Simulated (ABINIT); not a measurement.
# PtSe2 (P-3m1): one start, several treatments of the self-energy, part 2 of 2

Aim: compare treatments of exchange, screening and correlation for the gap of PtSe2 (P-3m1).

ABINIT 10.8.3; PBE and many-body steps on it, plane waves. Known limits of the many-body steps: not at the basis limit; no spin polarisation; d states lean on the start; no spin-orbit coupling; coarse k mesh.

So far. Step 5 (G0W0, Hybertsen-Louie plasmon pole): Against G0W0 in ABINIT (3×3×2 mesh, 240 bands, screening to 190.5 eV, Godby-Needs plasmon pole), the gap moves by +0.183 eV. Step 6 (G0W0, von der Linden-Horsch plasmon pole): Against G0W0 in ABINIT (3×3×2 mesh, 240 bands, screening to 190.5 eV, Godby-Needs plasmon pole), the gap moves by +0.244 eV.

### 7. G0W0, Engel-Farid plasmon pole

Level of this step: G0W0 on PBE, plane waves, norm-conserving pseudopotentials (ABINIT).

Contents of run.abi:

```
acell 3*1.0 Angstrom
rprim 
  3.717306547987 0.000000000003 0.000000000000
  -1.858653273996 3.219281904210 0.000000000000
  0.000000000000 0.000000000000 5.820074020000
ntypat 2
znucl 78 34
natom 3
typat 1 2 2
xred 
  0.000000000000 0.000000000000 0.000000000000
  0.666666666667 0.333333333333 0.774611840000
  0.333333333333 0.666666666667 0.225388160000
pp_dirpath "pseudos"
pseudos "Pt.upf, Se.upf"
ecut 48
ngkpt 3 3 2
nshiftk 1
shiftk 0 0 0
kptopt 1
chksymbreak 0
istwfk *1
occopt 1
irdwfk 1
optdriver 4
nband 240
gwcalctyp 0
ecutsigx 48
symsigma 1
nkptgw 3
kptgw 
  0.0000000000 0.0000000000 0.0000000000
  0.3333333333 0.3333333333 0.0000000000
  0.3333333333 0.0000000000 0.5000000000
bdgw 
  31 35
  32 35
  32 35
ecuteps 7
irdscr 1
ppmodel 4
indata_prefix "in"
outdata_prefix "out"
tmpdata_prefix "tmp"
```

On the command line:

```sh
OMP_NUM_THREADS=1 mpirun -n 8 abinit run.abi > log
```

Numbers of over 12 decimals in the logs are rounded to 6 here.

What it wrote:

```text
.Version 10.8.3 of ABINIT. v10.8.2 released Aug 2026.

 Symmetries : space group P-3 m 1 (#164); Bravais hP (primitive hexag.)
[... echo of the input left out ...]
== DATASET  1 ==================================================================
-   mpi_nproc: 8, omp_nthreads: 1 (-1 if OMP is not activated)

--- !DatasetInfo
iteration_state: {dtset: 1, }
dimensions: {natom: 3, nkpt: 6, mband: 240, nsppol: 1, nspinor: 1, nspden: 1, mpw: 7482, }
cutoff_energies: {ecut:  48.0, pawecutdg:  -1.0, }
[...]
Band     E0 <VxcDFT>   SigX SigC(E0)      Z dSigC/dE  Sig(E)    E-E0       E
[...]
34   8.111 -17.172 -13.687  -3.120   0.804  -0.243 -16.878   0.294   8.405
       35   8.791 -17.047 -13.315  -3.275   0.802  -0.247 -16.681   0.366   9.157

== END DATASET(S) ==============================================================
================================================================================

 -outvars: echo values of variables after computation  --------
           etotal      0.0000000000E+00
            nband         240
             nkpt           6
          spgroup         164
 [... the other variables as echoed above ...]

 Calculation completed.
```

It took 23 s on 8 MPI ranks of Arm Neoverse N1, shared host; peak memory 1.9 GiB.

Numbers from this step:

| Property | Result |
| --- | --- |
| G0W0 gap on the points computed | 1.613 eV |
| starting gap on the mesh | 0.7429 eV |
| k of the valence top | 0, 0, 0 |
| k of the conduction bottom | 0.3333, 0.3333, 0 |
| least direct G0W0 gap on the computed points | 2.814 eV |

Against G0W0 in ABINIT (3×3×2 mesh, 240 bands, screening to 190.5 eV, Godby-Needs plasmon pole), the gap moves by +0.067 eV.

### 8. One-shot Hartree-Fock

This step: one-shot Hartree-Fock on PBE, plane waves, norm-conserving pseudopotentials.

Changes to run.abi since step 7:

```diff
@@ -25,4 +25,4 @@
 optdriver 4
-nband 240
-gwcalctyp 0
+nband 37
+gwcalctyp 5
 ecutsigx 48
@@ -38,5 +38,4 @@
   32 35
-ecuteps 7
-irdscr 1
-ppmodel 4
+ixc_sigma 40
+fftgw 31
 indata_prefix "in"
```

What it wrote:

```text
.Version 10.8.3 of ABINIT. v10.8.2 released Aug 2026.

 Symmetries : space group P-3 m 1 (#164); Bravais hP (primitive hexag.)
[... echo of the input left out ...]
== DATASET  1 ==================================================================
-   mpi_nproc: 8, omp_nthreads: 1 (-1 if OMP is not activated)

--- !DatasetInfo
iteration_state: {dtset: 1, }
dimensions: {natom: 3, nkpt: 6, mband: 37, nsppol: 1, nspinor: 1, nspden: 1, mpw: 7482, }
cutoff_energies: {ecut:  48.0, pawecutdg:  -1.0, }
[...]
Band     E0 <VxcDFT>   SigX SigC(E0)      Z dSigC/dE  Sig(E)    E-E0       E
[...]
34   8.111 -17.172 -13.687   0.000   1.000   0.000 -13.687   3.486  11.597
       35   8.791 -17.047 -13.315   0.000   1.000   0.000 -13.315   3.732  12.523

== END DATASET(S) ==============================================================
================================================================================

 -outvars: echo values of variables after computation  --------
           etotal      0.0000000000E+00
            nband          37
             nkpt           6
          spgroup         164
 [... the other variables as echoed above ...]

 Calculation completed.
```

Wall time 6.7 s (8 MPI ranks); peak memory 1.4 GiB; 53 s of CPU time.

This step gave:

| Quantity | Value |
| --- | --- |
| quasiparticle gap on the points computed | 5.248 eV |
| starting gap on the mesh | 0.7429 eV |
| k of the valence top | 0, 0, 0 |
| k of the conduction bottom | 0.3333, 0.3333, 0 |
| least direct quasiparticle gap on the computed points | 6.873 eV |

Against G0W0 in ABINIT (3×3×2 mesh, 240 bands, screening to 190.5 eV, Godby-Needs plasmon pole), the gap moves by +3.702 eV.

### 9. Screening, 3×3×2 mesh, 240 bands, screening to 190.5 eV

This step: RPA screening on PBE, plane waves, norm-conserving pseudopotentials.

Changes to run.abi since step 8:

```diff
@@ -24,18 +24,13 @@
 irdwfk 1
-optdriver 4
-nband 37
-gwcalctyp 5
-ecutsigx 48
-symsigma 1
-nkptgw 3
-kptgw 
-  0.0000000000 0.0000000000 0.0000000000
-  0.3333333333 0.3333333333 0.0000000000
-  0.3333333333 0.0000000000 0.5000000000
-bdgw 
-  31 35
-  32 35
-  32 35
-ixc_sigma 40
-fftgw 31
+optdriver 3
+nband 240
+ecuteps 7
+inclvkb 2
+awtr 1
+symchi 1
+gwcalctyp 2
+nfreqre 16
+freqremax 40 eV
+nfreqim 8
+spmeth 0
 indata_prefix "in"
```

What it wrote:

```text
.Version 10.8.3 of ABINIT. v10.8.2 released Aug 2026.

 Symmetries : space group P-3 m 1 (#164); Bravais hP (primitive hexag.)
[... echo of the input left out ...]
== DATASET  1 ==================================================================
-   mpi_nproc: 8, omp_nthreads: 1 (-1 if OMP is not activated)

--- !DatasetInfo
iteration_state: {dtset: 1, }
dimensions: {natom: 3, nkpt: 6, mband: 240, nsppol: 1, nspinor: 1, nspden: 1, mpw: 7482, }
cutoff_energies: {ecut:  48.0, pawecutdg:  -1.0, }
electrons: {nelect:   6.60000000E+01, charge:   0.00000000E+00, occopt:   1.00000000E+00, tsmear:   1.00000000E-02, }

 SCREENING: Calculation of the susceptibility and dielectric matrices

 Based on a program developped by R.W. Godby, V. Olevano, G. Onida, and L. Reining.
 Incorporated in ABINIT by V. Olevano, G.-M. Rignanese, and M. Torrent.
.Using double precision arithmetic ; gwpc =  8

[... cell and pseudopotentials left out ...]
--------------------------------------------------------------------------------

 ==== K-mesh for the wavefunctions ====
 Number of points in the irreducible wedge :     6
[... list of points left out ...]
 Together with 12 symmetry operations and time-reversal symmetry
 yields    18 points in the full Brillouin Zone.

 ==== Q-mesh for the screening function ====
 Number of points in the irreducible wedge :     6
[... list of points left out ...]
 Together with 12 symmetry operations and time-reversal symmetry
 yields    18 points in the full Brillouin Zone.

 setmesh: FFT mesh size selected  =    27x   27x   48
          total number of points  =        34992

 vcoul_init : cutoff-mode = AUXILIARY_FUNCTION
 q-points for optical limit:   1
     1)      0.000010    0.000020    0.000030

- screening: taking advantage of time-reversal symmetry
- Maximum band index for partially occupied states nbvw = 33
- Remaining bands to be divided among processors   nbcw = 207
- Number of bands treated by each node ~25

 Number of electrons calculated from density =   66.0000; Expected =   66.0000
 average of density, n =  0.140421
 r_s =    1.1935
 omega_plasma =   36.1469 [eV]

 calculating chi0 at frequencies [eV] :
  1    0.000000E+00    0.000000E+00
  2    2.666667E+00    0.000000E+00
  3    5.333333E+00    0.000000E+00
[...]
23    0.000000E+00    9.205992E+01
 24    0.000000E+00    1.296214E+02

--------------------------------------------------------------------------------
  q-point number  1        q = ( 0.000000, 0.000000, 0.000000) [r.l.u.]
--------------------------------------------------------------------------------
[... chi0 elements left out ...]
  [... further frequencies ...]

 No. of calculated frequencies >  15, stop printing
 For q-point:  0.000010 0.000020 0.000030
  dielectric constant =  10.8906
  dielectric constant without local fields =  13.5470

  Average fulfillment of the sum rule on Im[epsilon] for q-point    1 :     56.55  [%]
[... wings left out ...]
  q-point number  2        q = ( 0.333333, 0.000000, 0.000000) [r.l.u.]
--------------------------------------------------------------------------------
[... chi0 elements left out ...]
  [... further frequencies ...]

 No. of calculated frequencies >  15, stop printing
  Average fulfillment of the sum rule on Im[epsilon] for q-point    2 :     59.47  [%]

 [... 4 further q-points ...]
```

Run time: 23 min. Hardware: 8 MPI ranks; peak memory 3.2 GiB; 3.1 h of CPU time.

This step gave:

```
ε∞ with local fields, on this mesh, along the program's q direction : 10.89
the same without local fields                                       : 13.55
plasma frequency                                                    : 36.15 eV
plane waves in the screening matrix                                 : 403
```

### 10. G0W0, contour deformation

This step: G0W0 on PBE, plane waves, norm-conserving pseudopotentials.

Changes to run.abi since step 9:

```diff
@@ -24,13 +24,18 @@
 irdwfk 1
-optdriver 3
+optdriver 4
 nband 240
+gwcalctyp 2
+ecutsigx 48
+symsigma 1
+nkptgw 3
+kptgw 
+  0.0000000000 0.0000000000 0.0000000000
+  0.3333333333 0.3333333333 0.0000000000
+  0.3333333333 0.0000000000 0.5000000000
+bdgw 
+  31 35
+  32 35
+  32 35
 ecuteps 7
-inclvkb 2
-awtr 1
-symchi 1
-gwcalctyp 2
-nfreqre 16
-freqremax 40 eV
-nfreqim 8
-spmeth 0
+irdscr 1
 indata_prefix "in"
```

What it wrote:

```text
.Version 10.8.3 of ABINIT. v10.8.2 released Aug 2026.

 Symmetries : space group P-3 m 1 (#164); Bravais hP (primitive hexag.)
[... echo of the input left out ...]
== DATASET  1 ==================================================================
-   mpi_nproc: 8, omp_nthreads: 1 (-1 if OMP is not activated)

--- !DatasetInfo
iteration_state: {dtset: 1, }
dimensions: {natom: 3, nkpt: 6, mband: 240, nsppol: 1, nspinor: 1, nspden: 1, mpw: 7482, }
cutoff_energies: {ecut:  48.0, pawecutdg:  -1.0, }
[...]
Band     E0 <VxcDFT>   SigX SigC(E0)      Z dSigC/dE  Sig(E)    E-E0       E
[...]
35   8.791 -17.047 -13.315  -3.109   0.728  -0.374 -16.594   0.453   9.244
       35   0.000   0.000   0.000  -0.007   0.000   0.000  -0.005  -0.005  -0.005

== END DATASET(S) ==============================================================
================================================================================

 -outvars: echo values of variables after computation  --------
           etotal      0.0000000000E+00
            nband         240
             nkpt           6
          spgroup         164
 [... the other variables as echoed above ...]

 Calculation completed.
```

Run time: 50 s. Hardware: 8 MPI ranks; peak memory 2.8 GiB; 6.6 min of CPU time.

This step gave:

```yaml
g0w0_gap_on_the_points_computed: 1.442 eV
starting_gap_on_the_mesh: 0.7429 eV
k_of_the_valence_top: 0, 0, 0
k_of_the_conduction_bottom: 0.3333, 0.3333, 0
least_direct_g0w0_gap_on_the_computed_points: 2.721 eV
```

Against G0W0 in ABINIT (3×3×2 mesh, 240 bands, screening to 190.5 eV, Godby-Needs plasmon pole), the gap moves by −0.104 eV.

### 11. Side by side

Times are wall times on 8 MPI ranks of Arm Neoverse N1, shared host, good to a factor of about two. A run's time includes the screening step that it read.

| run | mesh | bands | screening cutoff (eV) | DFT gap (eV) | gap on the mesh (eV) | direct (eV) | ε∞ used | time |
| --- | --- | --- | --- | --- | --- | --- | --- | --- |
| G0W0, Godby-Needs plasmon pole | 3×3×2 | 240 | 190.5 | 0.743 | 1.546 | 2.773 | 10.89 | 3.6 min |
| G0W0, Hybertsen-Louie plasmon pole | 3×3×2 | 240 | 190.5 | 0.743 | 1.729 | 2.926 | 10.89 | 3.6 min |
| G0W0, von der Linden-Horsch plasmon pole | 3×3×2 | 240 | 190.5 | 0.743 | 1.790 | 2.876 | 10.89 | 3.1 min |
| G0W0, Engel-Farid plasmon pole | 3×3×2 | 240 | 190.5 | 0.743 | 1.613 | 2.814 | 10.89 | 3.1 min |
| one-shot Hartree-Fock | 3×3×2 | - | - | 0.743 | 5.248 | 6.873 | - | 6.7 s |
| G0W0, contour deformation | 3×3×2 | 240 | 190.5 | 0.743 | 1.442 | 2.721 | 10.89 | 24 min |

### 12. Outcome

* G0W0, Godby-Needs plasmon pole: 1.546 eV
* G0W0, Hybertsen-Louie plasmon pole: 1.729 eV
* G0W0, von der Linden-Horsch plasmon pole: 1.790 eV
* G0W0, Engel-Farid plasmon pole: 1.613 eV
* one-shot Hartree-Fock: 5.248 eV
* G0W0, contour deformation: 1.442 eV
* known limits: not at the basis limit; no spin polarisation; d states lean on the start; no spin-orbit coupling; coarse k mesh

What this shows: G0W0, Hybertsen-Louie plasmon pole: +0.183 eV against G0W0, Godby-Needs plasmon pole. G0W0, von der Linden-Horsch plasmon pole: +0.244 eV against G0W0, Godby-Needs plasmon pole. G0W0, Engel-Farid plasmon pole: +0.067 eV against G0W0, Godby-Needs plasmon pole. One-shot Hartree-Fock: +3.702 eV against G0W0, Godby-Needs plasmon pole. G0W0, contour deformation: −0.104 eV against G0W0, Godby-Needs plasmon pole. Bare exchange alone opens the gap to 5.25 eV; against G0W0, correlation takes back 3.70 eV. Bands and cutoff are finite, so the gap is not at the basis limit. The miss can reach some tenths of an eV and take either sign; the mesh is an error of its own. In the G0W0 runs levels were corrected at 3 k points alone, so a gap called «on the mesh» is the least over those, and an edge elsewhere would be missed. The 3×3×2 mesh is coarse for this cell, which bears on the long-range parts of exchange and screening. The runs have no spin polarisation. For a closed low-spin shell that is the natural state; where a d or f shell is open it is a constraint, and the gap is then not the crystal's own. With d states at the gap, one-shot GW leans hard on its start. The many-body steps are scalar-relativistic: spin-orbit coupling is not in them.

[Paths, hosts, dates, memory and timing lines, banners, echoed tables and standing remarks are left out of the program output.]

[Logs are printed without paths, hosts, clocks, repeated set-up lines and the standing remarks that a program may print on its own settings, such as how far it seeks lower states.]

[Runs of the session that timed out or met a known fault of the program may be left out.]

[Hosts, paths, dates, database ids (printed as entryN), source tags and the programs' standing remarks are cut or masked in the printed files.]

[G0W0 gaps are taken among the corrected bands and points alone; a level outside them can change the order at an edge.]

[Where the unnamed code stands beside ABINIT at settings called matched, ABINIT's density can come from a denser mesh and the files from another edition; pairs whose starting gaps differed by over 0.03 eV were left out, so agreement reads better than it is.]
